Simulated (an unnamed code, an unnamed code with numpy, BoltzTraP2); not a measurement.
# Carriers in NaLaS2, part 3 of 3

Aim: where do the bands of NaLaS2 have their extrema, how heavy are electrons and holes, and what Seebeck coefficient follows?

unnamed code; DFT LDA, scalar-relativistic, plane waves, PAW.

So far. Step 5 (Bands over the whole zone): The path shows an indirect gap of 2.33 eV (valence top between Γ and S0, conduction bottom at F). The least direct gap is 2.75 eV. Step 8 (Effective masses): The refined gap is 2.330 eV, 48 meV under the value on the ground-state mesh, which misses an extremum. Spin–orbit coupling is left out, and with these heavy atoms it can move the edges and change the masses.

## 9. Boltzmann transport at constant relaxation time

Boltzmann transport with one relaxation time: doping only moves the chemical potential, and τ drops out of the Seebeck and Hall coefficients.

This step: DFT LDA, scalar-relativistic, plane waves, PAW (unnamed code with numpy post-processing).

This step gave:

```yaml
hole_density_of_states_mass_at_300_k: 5.92 m_e, all valleys
electron_density_of_states_mass_at_300_k: 1.5 m_e, all valleys; rough where light
gap_used: 2.330 eV
```

Rigid bands, constant relaxation time; rows that the mesh does not resolve are left out; y agrees with x. Transport, by row, the first 40 of 48 rows:

| T (K) | doping (cm^-3, + holes) | mu - E_VBM (eV) | S x (uV/K) | S z (uV/K) | sigma/tau x (1/(Ω m s)) | sigma/tau z (1/(Ω m s)) | kappa_e/tau x (W/(m K s)) | kappa_e/tau z (W/(m K s)) | S² sigma/tau x (W/(m K² s)) | S² sigma/tau z (W/(m K² s)) | R_H, B along z (cm³/C) | Lorenz number (1e-8 V²/K²) | conductivity mass (m_e) | minority/majority carriers | mean S with tau ~ 1/DOS (uV/K) |
| --- | --- | --- | --- | --- | --- | --- | --- | --- | --- | --- | --- | --- | --- | --- | --- |
| 300 | -1.00e21 | 2.551 | -46 | -45.6 | 3.67e19 | 4.21e19 | 2.55e14 | 2.94e14 | 7.78e10 | 8.77e10 | -0.0056 | 2.32 | 0.732 | 5.00e-44 | -22.6 |
| 300 | -3.00e20 | 2.429 | -95.4 | -94.9 | 1.21e19 | 1.41e19 | 7.83e13 | 9.03e13 | 1.10e11 | 1.27e11 | -0.0189 | 2.15 | 0.662 | 1.90e-41 | -62.3 |
| 300 | -1.00e20 | 2.368 | -164.1 | -164 | 4.20e18 | 4.87e18 | 2.50e13 | 2.89e13 | 1.13e11 | 1.31e11 | -0.0569 | 1.98 | 0.637 | 6.00e-40 | -122.9 |
| 300 | -3.00e19 | 2.324 | -256.5 | -256.7 | 1.28e18 | 1.48e18 | 7.25e12 | 8.37e12 | 8.42e10 | 9.77e10 | -0.19 | 1.89 | 0.628 | 1.10e-38 | -210.3 |
| 300 | -1.00e19 | 2.292 | -347.7 | -347.9 | 4.28e17 | 4.96e17 | 2.39e12 | 2.76e12 | 5.18e10 | 6.01e10 | -0.57 | 1.85 | 0.625 | 1.10e-37 | -299.6 |
| 300 | -3.00e18 | 2.26 | -450.2 | -450.4 | 1.29e17 | 1.49e17 | 7.12e11 | 8.23e11 | 2.61e10 | 3.03e10 | -1.9 | 1.84 | 0.624 | 1.30e-36 | -401.3 |
| 300 | -1.00e18 | 2.231 | -544.5 | -544.7 | 4.30e16 | 4.98e16 | 2.37e11 | 2.74e11 | 1.27e10 | 1.48e10 | -5.7 | 1.84 | 0.623 | 1.20e-35 | -495.4 |
| 300 | -1.00e17 | 2.171 | -742.8 | -742.9 | 4.30e15 | 4.98e15 | 2.37e10 | 2.74e10 | 2.37e9 | 2.75e9 | -57 | 1.84 | 0.623 | 1.20e-33 | -693.6 |
| 300 | 1.00e17 | 0.2118 | 901.2 | 886.7 | 1.50e15 | 2.38e15 | 9.11e9 | 1.19e10 | 1.21e9 | 1.87e9 | 51.4 | 1.87 | 1.57 | 1.20e-33 | 860.7 |
| 300 | 1.00e18 | 0.1523 | 702.8 | 688.3 | 1.50e16 | 2.38e16 | 9.11e10 | 1.19e11 | 7.38e9 | 1.13e10 | 5.14 | 1.87 | 1.58 | 1.20e-35 | 662.3 |
| 300 | 3.00e18 | 0.1238 | 608.1 | 593.6 | 4.48e16 | 7.13e16 | 2.74e11 | 3.56e11 | 1.66e10 | 2.51e10 | 1.71 | 1.87 | 1.58 | 1.40e-36 | 567.7 |
| 300 | 1.00e19 | 0.0924 | 504.5 | 489.9 | 1.50e17 | 2.38e17 | 9.14e11 | 1.19e12 | 3.81e10 | 5.71e10 | 0.515 | 1.87 | 1.58 | 1.20e-37 | 463.9 |
| 300 | 3.00e19 | 0.0634 | 410.3 | 395.5 | 4.48e17 | 7.12e17 | 2.76e12 | 3.59e12 | 7.55e10 | 1.11e11 | 0.172 | 1.89 | 1.58 | 1.30e-38 | 369.3 |
| 300 | 1.00e20 | 0.03 | 308.3 | 292.7 | 1.50e18 | 2.36e18 | 9.41e12 | 1.22e13 | 1.42e11 | 2.02e11 | 0.0519 | 1.93 | 1.58 | 1.10e-39 | 265.6 |
| 300 | 3.00e20 | -0.0051 | 219.4 | 201.6 | 4.50e18 | 6.98e18 | 2.99e13 | 3.86e13 | 2.16e11 | 2.83e11 | 0.0175 | 2.05 | 1.59 | 9.30e-41 | 171.6 |
| 300 | 1.00e21 | -0.0591 | 140.8 | 117.1 | 1.53e19 | 2.17e19 | 1.11e14 | 1.41e14 | 3.03e11 | 2.98e11 | 0.00536 | 2.31 | 1.61 | 3.40e-42 | 74.7 |
| 600 | -1.00e21 | 2.539 | -88.7 | -87.4 | 3.54e19 | 4.06e19 | 4.50e14 | 5.09e14 | 2.78e11 | 3.10e11 | -0.00561 | 2.11 | 0.759 | 4.40e-22 | -48.2 |
| 600 | -3.00e20 | 2.406 | -162.5 | -161.5 | 1.16e19 | 1.34e19 | 1.35e14 | 1.54e14 | 3.06e11 | 3.49e11 | -0.0189 | 1.93 | 0.693 | 1.90e-20 | -116.2 |
| 600 | -1.00e20 | 2.326 | -246 | -245.3 | 3.98e18 | 4.60e18 | 4.42e13 | 5.06e13 | 2.41e11 | 2.77e11 | -0.0569 | 1.85 | 0.674 | 2.70e-19 | -196.2 |
| 600 | -3.00e19 | 2.255 | -345.5 | -344.8 | 1.21e18 | 1.39e18 | 1.31e13 | 1.50e13 | 1.44e11 | 1.66e11 | -0.19 | 1.81 | 0.666 | 3.60e-18 | -293.9 |
| 600 | -1.00e19 | 2.196 | -438.9 | -438.2 | 4.03e17 | 4.66e17 | 4.37e12 | 5.00e12 | 7.76e10 | 8.95e10 | -0.569 | 1.8 | 0.664 | 3.40e-17 | -386.7 |
| 600 | -3.00e18 | 2.132 | -542.2 | -541.5 | 1.21e17 | 1.40e17 | 1.31e12 | 1.50e12 | 3.56e10 | 4.11e10 | -1.9 | 1.79 | 0.664 | 3.90e-16 | -489.8 |
| 600 | -1.00e18 | 2.075 | -636.7 | -636.1 | 4.04e16 | 4.67e16 | 4.36e11 | 4.99e11 | 1.64e10 | 1.89e10 | -5.69 | 1.79 | 0.663 | 3.50e-15 | -584.3 |
| 600 | -1.00e17 | 1.956 | -835.1 | -834.4 | 4.04e15 | 4.67e15 | 4.36e10 | 4.99e10 | 2.82e9 | 3.25e9 | -56.9 | 1.79 | 0.663 | 3.50e-13 | -782.7 |
| 600 | 1.00e17 | 0.4732 | 1005 | 978.2 | 1.53e15 | 2.03e15 | 1.75e10 | 2.00e10 | 1.55e9 | 1.95e9 | 49.7 | 1.8 | 1.66 | 3.50e-13 | 932.8 |
| 600 | 1.00e18 | 0.3541 | 806.9 | 779.8 | 1.53e16 | 2.03e16 | 1.75e11 | 2.00e11 | 9.97e9 | 1.24e10 | 4.97 | 1.8 | 1.66 | 3.50e-15 | 734.4 |
| 600 | 3.00e18 | 0.2972 | 712.3 | 685.1 | 4.59e16 | 6.10e16 | 5.24e11 | 6.00e11 | 2.33e10 | 2.86e10 | 1.66 | 1.8 | 1.66 | 3.90e-16 | 639.7 |
| 600 | 1.00e19 | 0.2348 | 608.6 | 581.5 | 1.53e17 | 2.03e17 | 1.75e12 | 2.00e12 | 5.67e10 | 6.87e10 | 0.497 | 1.8 | 1.66 | 3.50e-17 | 536.1 |
| 600 | 3.00e19 | 0.1776 | 514.2 | 487 | 4.59e17 | 6.09e17 | 5.24e12 | 6.00e12 | 1.21e11 | 1.44e11 | 0.166 | 1.8 | 1.66 | 3.80e-18 | 441.5 |
| 600 | 1.00e20 | 0.1139 | 411.3 | 384.1 | 1.53e18 | 2.02e18 | 1.75e13 | 2.00e13 | 2.59e11 | 2.98e11 | 0.0496 | 1.8 | 1.66 | 3.40e-19 | 338.4 |
| 600 | 3.00e20 | 0.053 | 319 | 292 | 4.61e18 | 5.98e18 | 5.24e13 | 5.99e13 | 4.69e11 | 5.09e11 | 0.0165 | 1.81 | 1.67 | 3.40e-20 | 245.5 |
| 600 | 1.00e21 | -0.0229 | 222.7 | 196.9 | 1.54e19 | 1.90e19 | 1.72e14 | 1.95e14 | 7.65e11 | 7.37e11 | 0.00485 | 1.8 | 1.69 | 2.40e-21 | 149.9 |
| 900 | -1.00e21 | 2.517 | -124 | -121.1 | 3.35e19 | 3.82e19 | 5.74e14 | 6.29e14 | 5.15e11 | 5.60e11 | -0.00565 | 1.88 | 0.804 | 1.40e-14 | -72.9 |
| 900 | -3.00e20 | 2.367 | -209 | -207 | 1.09e19 | 1.25e19 | 1.76e14 | 1.96e14 | 4.76e11 | 5.36e11 | -0.019 | 1.78 | 0.739 | 3.30e-13 | -155.5 |
| 900 | -1.00e20 | 2.264 | -297.4 | -295.5 | 3.72e18 | 4.28e18 | 5.87e13 | 6.55e13 | 3.29e11 | 3.74e11 | -0.057 | 1.73 | 0.721 | 3.80e-12 | -242.3 |
| 900 | -3.00e19 | 2.164 | -398.7 | -397 | 1.13e18 | 1.30e18 | 1.76e13 | 1.97e13 | 1.79e11 | 2.04e11 | -0.19 | 1.72 | 0.714 | 4.60e-11 | -343 |
| 900 | -1.00e19 | 2.076 | -492.7 | -491 | 3.77e17 | 4.34e17 | 5.86e12 | 6.55e12 | 9.15e10 | 1.05e11 | -0.571 | 1.71 | 0.712 | 4.20e-10 | -436.8 |
| 900 | -3.00e18 | 1.982 | -596.2 | -594.5 | 1.13e17 | 1.30e17 | 1.76e12 | 1.96e12 | 4.02e10 | 4.60e10 | -1.9 | 1.71 | 0.711 | 4.70e-9 | -540.2 |
| 900 | -1.00e18 | 1.897 | -690.8 | -689.1 | 3.77e16 | 4.34e16 | 5.86e11 | 6.55e11 | 1.80e10 | 2.06e10 | -5.71 | 1.71 | 0.711 | 4.30e-8 | -634.8 |
| 900 | -1.00e17 | 1.718 | -889.2 | -887.5 | 3.77e15 | 4.34e15 | 5.87e10 | 6.55e10 | 2.98e9 | 3.42e9 | -57.1 | 1.71 | 0.711 | 4.30e-6 | -833.2 |

Mean of the diagonal. Seebeck coefficient against p-type doping:

| p-type doping (cm^-3) | 300 K (μV/K) | 600 K (μV/K) | 900 K (μV/K) |
| --- | --- | --- | --- |
| 1.0e17 | 896 | 996 | 1046 |
| 1.0e18 | 698 | 798 | 848 |
| 3.0e18 | 603 | 703 | 753 |
| 1.0e19 | 500 | 600 | 649 |
| 3.0e19 | 405 | 505 | 555 |
| 1.0e20 | 303 | 402 | 451 |
| 3.0e20 | 214 | 310 | 358 |
| 1.0e21 | 133 | 214 | 257 |

The density of states has structure finer than the step of the table below, so its rows give means over 0.2 eV, whole bins alone (the curve runs from -1.5 to 3.82 eV). Peaks (eV: height): -1.46: 10.5, -0.50: 7.89, 3.76: 20.0.

Table of density of states by energy, zero at the valence-band maximum; means over each step:

| energy (eV) | density of states (states/eV/cell) |
| --- | --- |
| -1.4 | 8.23 |
| -1.2 | 3.18 |
| -1.0 | 3.53 |
| -0.8 | 4.39 |
| -0.6 | 5.74 |
| -0.4 | 7.31 |
| -0.2 | 4.68 |
| 0.0 | 0.748 |
| 0.2 | 0 |
| 0.4 | 0 |
| 0.6 | 0 |
| 0.8 | 0 |
| 1.0 | 0 |
| 1.2 | 0 |
| 1.4 | 0 |
| 1.6 | 0 |
| 1.8 | 0 |
| 2.0 | 0 |
| 2.2 | 0 |
| 2.4 | 0.303 |
| 2.6 | 0.814 |
| 2.8 | 1.44 |
| 3.0 | 2.92 |
| 3.2 | 3.65 |
| 3.4 | 3.11 |
| 3.6 | 7.70 |

Settings: bands on 18×18×18 points, 3241 star functions (5 a point), sums on 120×120×120; no shift of the gap.

The thermal density-of-states mass of electrons, 1.5 mₑ, agrees with 1.5 mₑ from the curvature and the valley count.

## 10. BoltzTraP2

A public code on the same bands checks the own sums.

This step: DFT LDA, scalar-relativistic, plane waves, PAW; rigid bands, constant relaxation time (BoltzTraP2 26.3.1).

Run with:

```sh
$ btp2 -vv -n 2 interpolate -m 8 -e -0.2 -E 0.2 boltztrap.boltztrap
$ btp2 -vv -n 2 integrate interpolation.bt2 250:800:250
```

Numbers of over 12 decimals in the logs are rounded to 6 here.

Log:

```text
[... loader messages cut ...]
INFO    │ successfully loaded a VASP calculation
INFO    │ Fermi energy: 0.254833
INFO    │ Number of independent second-order linear response tensors: 2
INFO    │ Nvalence (before BANDANA) = 32.0
INFO    │ BANDANA output
INFO    │ 10 0.108088 0.146907 True
INFO    │ 11 0.135577 0.162516 True
INFO    │ 12 0.151940 0.167082 True
INFO    │ 13 0.156996 0.207594 True
INFO    │ 14 0.175553 0.207594 True
INFO    │ 15 0.186063 0.212011 True
INFO    │ 16 0.297653 0.345993 True
INFO    │ 17 0.326112 0.349805 True
INFO    │ 18 0.344056 0.355174 True
INFO    │ 19 0.353279 0.357982 True
INFO    │ 20 0.356389 0.359870 True
INFO    │ 21 0.356389 0.367142 True
INFO    │ 22 0.362210 0.370442 True
INFO    │ 23 0.368258 0.388459 True
INFO    │ 24 0.374274 0.422138 True
INFO    │ 25 0.374274 0.429995 True
INFO    │ Nvalence (after BANDANA chops off low and high lying bands) = 12.0
INFO    │ there are 580 irreducible k points in the input
INFO    │ 4640 irreducible k points have been requested
INFO    │ 12 unique rotations
INFO    │ 55680 total k points in the sphere
INFO    │ 4857 irreducible k points have been generated
INFO    │ the interpolation took 1.54 s
INFO    │ about to save the results to <dir>
INFO    │ saving the results took 0.307 s
INFO    │ successfully loaded a BT2 calculation
INFO    │ Fermi energy: 0.254833
INFO    │ sucessfully loaded interpolation.bt2
INFO    │ rebuilding the bands took 2.48 s
INFO    │ computing the DOS took 1.57 s
INFO    │ smoothing the DOS took 0.000562 s
INFO    │ Temperatures: [250. 500. 750.]
INFO    │ Fermi level from DFT: 0.254833
INFO    │ Refined Fermi level: 0.254844
INFO    │ Intrinsic chemical potential for each T: [0.25484419 0.25484419 0.25484419]
INFO    │ Chemical potentials: [0.13007883 0.13047428 0.13086973 0.13126519 0.13166064 0.13205609
INFO    │  ...
INFO    │ computing the FD moments took 0.183 s
INFO    │ trace output file: interpolation.trace
INFO    │ conductivity/seebeck output file: interpolation.condtens
INFO    │ Hall coefficient output file: interpolation.halltens
INFO    │ JSON output file: interpolation.btj
```

Wall time 9.3 s (2 threads of Arm Neoverse V2, shared host); peak memory 1.3 GiB; 13 s of CPU time.

Resolved: 1.6 or more steps of the interpolation mesh to the thermal or Fermi wavevector, and some 400 points in the thermal shell; interpolated between the rows of .condtens and .halltens to the stated doping; y agrees with x. Transport, by row:

| T (K) | doping (cm^-3, + holes) | mu - E_VBM (eV) | S x (uV/K) | S z (uV/K) | sigma/tau x (1/(Ω m s)) | sigma/tau z (1/(Ω m s)) | kappa_e/tau x (W/(m K s)) | kappa_e/tau z (W/(m K s)) | R_H xyz, B along z (cm³/C) | resolved by the mesh |
| --- | --- | --- | --- | --- | --- | --- | --- | --- | --- | --- |
| 250 | -1.00e21 | 2.553 | -38.4 | -38.4 | 3.68e19 | 4.24e19 | 2.17e14 | 2.49e14 | -0.00561 | yes |
| 250 | -3.00e20 | 2.432 | -81.6 | -81.2 | 1.22e19 | 1.41e19 | 6.72e13 | 7.75e13 | -0.019 | yes |
| 250 | -1.00e20 | 2.372 | -143.9 | -143.1 | 4.21e18 | 4.92e18 | 2.15e13 | 2.49e13 | -0.0572 | yes |
| 250 | -3.00e19 | 2.332 | -232.9 | -235 | 1.29e18 | 1.50e18 | 6.18e12 | 6.94e12 | -0.19 | yes |
| 250 | -1.00e19 | 2.304 | -323 | -326.7 | 4.33e17 | 4.96e17 | 2.03e12 | 2.25e12 | -0.572 | yes |
| 250 | -1.00e18 | 2.253 | -519 | -523.7 | 4.33e16 | 4.94e16 | 2.01e11 | 2.22e11 | -5.72 | yes |
| 250 | 1.00e18 | 0.1225 | 676.7 | 666.5 | 1.48e16 | 2.42e16 | 7.01e10 | 9.77e10 | 5.08 | yes |
| 250 | 1.00e19 | 0.0726 | 478.6 | 468.3 | 1.48e17 | 2.42e17 | 7.08e11 | 9.84e11 | 0.508 | yes |
| 250 | 3.00e19 | 0.0482 | 384.4 | 373.9 | 4.44e17 | 7.26e17 | 2.14e12 | 2.97e12 | 0.17 | yes |
| 250 | 1.00e20 | 0.0198 | 282.3 | 271.2 | 1.48e18 | 2.41e18 | 7.37e12 | 1.01e13 | 0.0514 | yes |
| 250 | 3.00e20 | -0.0113 | 193.6 | 180.3 | 4.44e18 | 7.12e18 | 2.40e13 | 3.24e13 | 0.0175 | yes |
| 250 | 1.00e21 | -0.0629 | 119.8 | 98.2 | 1.51e19 | 2.22e19 | 9.42e13 | 1.23e14 | 0.00542 | yes |
| 500 | -1.00e21 | 2.544 | -75.1 | -74.3 | 3.59e19 | 4.12e19 | 3.92e14 | 4.46e14 | -0.00561 | yes |
| 500 | -3.00e20 | 2.416 | -143.1 | -142.3 | 1.18e19 | 1.36e19 | 1.17e14 | 1.35e14 | -0.0189 | yes |
| 500 | -1.00e20 | 2.342 | -223.4 | -222.8 | 4.04e18 | 4.69e18 | 3.83e13 | 4.40e13 | -0.057 | yes |
| 500 | -3.00e19 | 2.281 | -321.4 | -321.2 | 1.23e18 | 1.42e18 | 1.13e13 | 1.30e13 | -0.19 | yes |
| 500 | -1.00e19 | 2.23 | -414.3 | -414.3 | 4.11e17 | 4.75e17 | 3.76e12 | 4.29e12 | -0.571 | yes |
| 500 | -1.00e18 | 2.13 | -611.9 | -612 | 4.12e16 | 4.76e16 | 3.75e11 | 4.27e11 | -5.71 | yes |
| 500 | 1.00e18 | 0.2835 | 780.7 | 754.7 | 1.52e16 | 2.15e16 | 1.55e11 | 1.85e11 | 5.1 | yes |
| 500 | 1.00e19 | 0.184 | 582.6 | 556.5 | 1.53e17 | 2.15e17 | 1.56e12 | 1.85e12 | 0.51 | yes |
| 500 | 3.00e19 | 0.1362 | 488.3 | 462.2 | 4.58e17 | 6.43e17 | 4.68e12 | 5.57e12 | 0.17 | yes |
| 500 | 1.00e20 | 0.0826 | 385.8 | 359.5 | 1.53e18 | 2.13e18 | 1.57e13 | 1.86e13 | 0.051 | yes |
| 500 | 3.00e20 | 0.0305 | 294.6 | 268 | 4.60e18 | 6.30e18 | 4.73e13 | 5.62e13 | 0.017 | yes |
| 500 | 1.00e21 | -0.0372 | 202.1 | 176 | 1.55e19 | 1.99e19 | 1.57e14 | 1.85e14 | 0.00503 | yes |
| 750 | -1.00e21 | 2.53 | -107.3 | -105.4 | 3.45e19 | 3.95e19 | 5.22e14 | 5.81e14 | -0.00562 | yes |
| 750 | -3.00e20 | 2.388 | -187.6 | -186.2 | 1.13e19 | 1.30e19 | 1.58e14 | 1.79e14 | -0.0189 | yes |
| 750 | -1.00e20 | 2.297 | -274 | -272.8 | 3.85e18 | 4.44e18 | 5.23e13 | 5.92e13 | -0.057 | yes |
| 750 | -3.00e19 | 2.211 | -374.6 | -373.5 | 1.17e18 | 1.35e18 | 1.56e13 | 1.77e13 | -0.19 | yes |
| 750 | -1.00e19 | 2.138 | -468.3 | -467.3 | 3.90e17 | 4.50e17 | 5.20e12 | 5.88e12 | -0.57 | yes |
| 750 | -1.00e18 | 1.988 | -666.3 | -665.3 | 3.90e16 | 4.50e16 | 5.18e11 | 5.87e11 | -5.7 | yes |
| 750 | 1.00e18 | 0.4653 | 835.4 | 808.1 | 1.51e16 | 1.87e16 | 1.93e11 | 2.08e11 | 4.76 | yes |
| 750 | 1.00e19 | 0.3164 | 637.1 | 609.8 | 1.51e17 | 1.87e17 | 1.94e12 | 2.09e12 | 0.476 | yes |
| 750 | 3.00e19 | 0.245 | 542.6 | 515.3 | 4.53e17 | 5.60e17 | 5.81e12 | 6.26e12 | 0.159 | yes |
| 750 | 1.00e20 | 0.166 | 439.4 | 412.1 | 1.51e18 | 1.86e18 | 1.93e13 | 2.08e13 | 0.0475 | yes |
| 750 | 3.00e20 | 0.0916 | 346.1 | 319.2 | 4.53e18 | 5.51e18 | 5.79e13 | 6.20e13 | 0.0158 | yes |
| 750 | 1.00e21 | 0.0023 | 246.6 | 221 | 1.51e19 | 1.76e19 | 1.90e14 | 2.00e14 | 0.00463 | yes |

## 11. Transport again, with the gap or the interpolation changed

Another number of star functions tests whether the interpolation has settled.

This step: DFT LDA, scalar-relativistic, plane waves, PAW (unnamed code with numpy post-processing).

This step gave:

```yaml
hole_density_of_states_mass_at_300_k: 5.93 m_e, all valleys
```

Mean of the diagonal. Seebeck coefficient against n-type doping:

| n-type doping (cm^-3) | 300 K (μV/K) | 600 K (μV/K) | 900 K (μV/K) |
| --- | --- | --- | --- |
| 1.0e17 | -743 | -835 | -889 |
| 1.0e18 | -545 | -636 | -690 |
| 3.0e18 | -450 | -542 | -596 |
| 1.0e19 | -348 | -439 | -492 |
| 3.0e19 | -256 | -345 | -398 |
| 1.0e20 | -164 | -246 | -297 |
| 3.0e20 | -95.2 | -162 | -208 |
| 1.0e21 | -45.9 | -88.2 | -123 |

Mean of the diagonal. Seebeck coefficient against p-type doping:

| p-type doping (cm^-3) | 300 K (μV/K) | 600 K (μV/K) | 900 K (μV/K) |
| --- | --- | --- | --- |
| 1.0e17 | 896 | 996 | 1046 |
| 1.0e18 | 697 | 798 | 848 |
| 3.0e18 | 603 | 703 | 753 |
| 1.0e19 | 499 | 600 | 649 |
| 3.0e19 | 405 | 505 | 555 |
| 1.0e20 | 303 | 402 | 451 |
| 3.0e20 | 213 | 310 | 358 |
| 1.0e21 | 133 | 214 | 257 |

Settings: bands on 18×18×18 points, 677 star functions (1 a point), sums on 70×70×70; no shift of the gap.

For p-type 1e18 cm⁻³ at 900 K the Seebeck coefficient goes from 848 to 848 µV/K.

## 12. What came out

| Quantity | Value |
| --- | --- |
| gap | 2.330 eV, indirect |
| valence-band maximum | Γ–S0 at 0.23 |
| conduction-band minimum | F |
| electron masses (mₑ) | 0.406, 0.479, 1.78 |
| electron valleys | 3 |
| hole masses (mₑ) | 0.822, 1.2, 22.2 |
| hole valleys | 6 |
| Seebeck coefficient at 300 K, n-type 1e19 cm⁻³ (x, y, z) | -348, -348, -348 µV/K |
| Seebeck coefficient at 300 K, p-type 1e19 cm⁻³ (x, y, z) | 504, 504, 490 µV/K |

What this shows: NaLaS2 has an indirect gap of 2.33 eV at this level, from Γ–S0 at 0.23 to F, with conductivity masses of 0.59 mₑ (from the curvature) for electrons and 1.4 mₑ for holes. The conduction valley is strongly anisotropic: its heaviest mass is 4.4 times its lightest. At 1e20 cm⁻³ and 300 K the power factor over τ is larger for holes, by a factor of 1.4; equal relaxation times are assumed, which favours heavy bands. Between 1e17 and 1e18 cm⁻³ the Seebeck coefficient of holes falls by 198 µV/K, the (k/e) ln 10 = 198 µV/K a decade of a non-degenerate gas. Semilocal functionals usually give gaps that are too small, and light masses that are too light along with them. Spin–orbit coupling is left out, which can shift and split bands of the heavier elements. A valley off the symmetry points is so flat that its masses mean little at room temperature.

[Launcher and loader lines and one remark on files are left out of these logs.]

[Logs are printed without paths, hosts, clocks, repeated set-up lines and the standing remarks that a program may print on its own settings, such as how far it seeks lower states.]

[Hosts, paths, dates, database ids (printed as entryN), source tags and the programs' standing remarks are cut or masked in the printed files.]
